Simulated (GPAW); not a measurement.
## P2Ru (Pnnm): G0W0 on several meshes in GPAW

How does the mesh move the gap of P2Ru (Pnnm)?

Calculated with GPAW 26.7.0; LDA and many-body steps on it, plane waves.

This is a report of a sequence of runs, with most program output left out.

### 1. The starting structure

Symmetry: Pnnm, No. 58, orthorhombic system. The conventional cell has a = 5.117 Å, b = 5.891 Å, c = 2.871 Å, α = 90.00°, β = 90.00°, γ = 90.00°. P has 1 P at 2.23 Å and 3 Ru at 2.35 to 2.37 Å nearest. Ru has 6 P at 2.35 to 2.37 Å nearest. Farther neighbours are not listed.

As a file:

```cif
data_structure
_symmetry_space_group_name_H-M 'Pnnm'
_symmetry_Int_Tables_number 58
_cell_length_a 5.1169
_cell_length_b 5.8915
_cell_length_c 2.8709
_cell_angle_alpha 90.000
_cell_angle_beta 90.000
_cell_angle_gamma 90.000
_cell_volume 86.55
loop_
_atom_site_label
_atom_site_type_symbol
_atom_site_symmetry_multiplicity
_atom_site_Wyckoff_symbol
_atom_site_fract_x
_atom_site_fract_y
_atom_site_fract_z
_atom_site_occupancy
P1 P 4 g 0.16170 0.37270 0.00000 1
Ru1 Ru 2 a 0.00000 0.00000 0.00000 1
```

The cell and positions come from the Crystallography Open Database and are kept as given unless a step says otherwise.

### 2. Empty states on the mesh, 4×4×6 mesh, 301 bands

This step: GPAW 26.7.0; DFT, LDA, plane waves, PAW.

The sums over transitions need many empty states on a uniform mesh; this step solves for them.

Input file run.py:

```python
import json
import numpy as np
from gpaw.mpi import world
from gpaw import GPAW

calc = GPAW('gs.gpw').fixed_density(kpts={'size': (4, 4, 6), 'gamma': True},
    parallel={'domain': 1, 'band': 1},
    txt='nscf.txt')
calc.diagonalize_full_hamiltonian(nbands=301)
calc.write('full.gpw', mode='all')
res = {}
kpts = calc.get_ibz_k_points()
res['kpts'] = kpts
res['eigenvalues'] = [calc.get_eigenvalues(kpt=k) for k in range(len(kpts))]
res['n_electrons'] = calc.get_number_of_electrons()

if world.rank == 0:
    with open('result.json', 'w') as f:
        json.dump(res, f, default=lambda x: x.tolist())
```

Started as:

```sh
$ mpirun -n 4 gpaw python run.py
```

The job ended after 49 s (4 MPI ranks of AMD EPYC 7R43, shared host; peak memory 2.2 GiB).

Numbers from this step:

- gap: 0.5268 eV
- k of the valence top: 0, 0.5, 0.5
- k of the conduction bottom: 0, 0, 0.1667
- least direct gap: 1.167 eV
- k points computed: 40
- lowest point of the top converged band, above the valence top: 112.1153 eV

On this mesh the gap is 0.527 eV.

### 3. 4×4×6

G0W0 replaces the xc potential by the self-energy, built once from these orbitals. Only a window of levels is corrected, while the sums run over the empty bands that the input names.

This step: G0W0 on LDA, plane waves, PAW.

Input file run.py:

```python
import json
import numpy as np
from gpaw.mpi import world
from gpaw.response.g0w0 import G0W0

gw = G0W0('full.gpw',
    filename='gw',
    kpts=[0, 1, 5, 11],
    bands=(24, 28),
    ecut=78,
    nbands=135,
    integrate_gamma='WS',
    ppa=True)
gw.calculate()
res = {mode: {k: v for k, v in r.items() if k != 'sigma_eskwn'}
       for mode, r in gw.all_results.items()}

if world.rank == 0:
    with open('result.json', 'w') as f:
        json.dump(res, f, default=lambda x: x.tolist())
```

Started as:

```sh
$ mpirun -n 4 gpaw python run.py
```

Run time: 5.1 min. Hardware: 4 MPI ranks; peak memory 2.1 GiB; 20 min of CPU time.

This step gave:

```yaml
g0w0_gap_on_the_mesh: 0.7039 eV
least_direct_g0w0_gap_on_the_computed_points: 1.259 eV
z_at_the_valence_top: 0.7637
z_at_the_conduction_bottom: 0.7822
starting_gap_on_the_mesh: 0.5268 eV
k_of_the_valence_top: 0, 0, 0
k_of_the_conduction_bottom: 0, 0, 0.1667
```

The gap on the mesh goes from 0.53 eV to 0.70 eV, a correction of +0.18 eV.

### 4. Empty states on the mesh, 2×2×4 mesh, 145 bands

This step: DFT, LDA, plane waves, PAW.

Input file run.py:

```python
import json
import numpy as np
from gpaw.mpi import world
from gpaw import GPAW

calc = GPAW('gs.gpw').fixed_density(kpts={'size': (2, 2, 4), 'gamma': True},
    parallel={'domain': 1, 'band': 1},
    txt='nscf.txt')
calc.diagonalize_full_hamiltonian(nbands=145)
calc.write('full.gpw', mode='all')
res = {}
kpts = calc.get_ibz_k_points()
res['kpts'] = kpts
res['eigenvalues'] = [calc.get_eigenvalues(kpt=k) for k in range(len(kpts))]
res['n_electrons'] = calc.get_number_of_electrons()

if world.rank == 0:
    with open('result.json', 'w') as f:
        json.dump(res, f, default=lambda x: x.tolist())
```

Started as:

```sh
$ mpirun -n 4 gpaw python run.py
```

Run time: 17 s. Hardware: 4 MPI ranks; peak memory 1.9 GiB; 66 s of CPU time.

This step gave:

```
gap                                                           : 0.4355 eV
k of the valence top                                          : 0, 0.5, 0.5
k of the conduction bottom                                    : 0, 0, 0.25
least direct gap                                              : 1.302 eV
k points computed                                             : 12
lowest point of the top converged band, above the valence top : 58.1924 eV
```

On this mesh the gap is 0.436 eV.

### 5. 2×2×4

This step: G0W0 on LDA, plane waves, PAW.

Input file run.py:

```python
import json
import numpy as np
from gpaw.mpi import world
from gpaw.response.g0w0 import G0W0

gw = G0W0('full.gpw',
    filename='gw',
    kpts=[0, 1, 5],
    bands=(24, 28),
    ecut=78,
    nbands=135,
    integrate_gamma='WS',
    ppa=True)
gw.calculate()
res = {mode: {k: v for k, v in r.items() if k != 'sigma_eskwn'}
       for mode, r in gw.all_results.items()}

if world.rank == 0:
    with open('result.json', 'w') as f:
        json.dump(res, f, default=lambda x: x.tolist())
```

Started as:

```sh
$ mpirun -n 4 gpaw python run.py
```

The job ended after 27 s (4 MPI ranks; peak memory 1.3 GiB).

This step gave:

```
G0W0 gap on the points computed              : 0.8241 eV
least direct G0W0 gap on the computed points : 1.354 eV
Z at the valence top                         : 0.7624
Z at the conduction bottom                   : 0.7760
starting gap on the mesh                     : 0.4355 eV
k of the valence top                         : 0, 0, 0
k of the conduction bottom                   : 0, 0, 0.25
```

Against G0W0 in GPAW (4×4×6 mesh, 135 bands, screening to 78 eV, Godby-Needs plasmon pole), the gap moves by +0.120 eV.

### 6. Side by side

Times are wall times on 4 MPI ranks of AMD EPYC 7R43, shared host, good to a factor of about two.

```tsv
run	mesh	bands	screening cutoff (eV)	DFT gap (eV)	gap on the mesh (eV)	direct (eV)	time
4×4×6	4×4×6	135	78	0.527	0.704	1.259	5.1 min
2×2×4	2×2×4	135	78	0.436	0.824	1.354	27 s
```

### 7. Summary of results

```yaml
4x4x6: 0.704 eV
2x2x4: 0.824 eV
known_limits: not at the basis limit; no spin polarisation; d states lean on the start; no spin-orbit coupling; coarse k mesh
```

**Reading.** 2×2×4: +0.120 eV against 4×4×6, −0.091 eV of it in the start. Bands and cutoff are finite, so the gap is not at the basis limit. The miss can reach some tenths of an eV and take either sign; the mesh is an error of its own. These stock PAW sets were not made for GW. A denser mesh or path gives a starting gap of 0.44 eV: the GW mesh misses a band edge, so its gaps are not the fundamental one. The 4×4×6 mesh is coarse for this cell, which bears on the long-range parts of exchange and screening. The runs have no spin polarisation. For a closed low-spin shell that is the natural state; where a d or f shell is open it is a constraint, and the gap is then not the crystal's own. With d states at the gap, one-shot GW leans hard on its start. The many-body steps are scalar-relativistic: spin-orbit coupling is not in them.

[Paths, hosts, dates, memory and timing lines, banners, echoed tables and standing remarks are left out of the program output.]

[Logs are printed without paths, hosts, clocks, repeated set-up lines and the standing remarks that a program may print on its own settings, such as how far it seeks lower states.]

[Runs of the session that timed out or met a known fault of the program may be left out.]

[Hosts, paths, dates, database ids (printed as entryN), source tags and the programs' standing remarks are cut or masked in the printed files.]
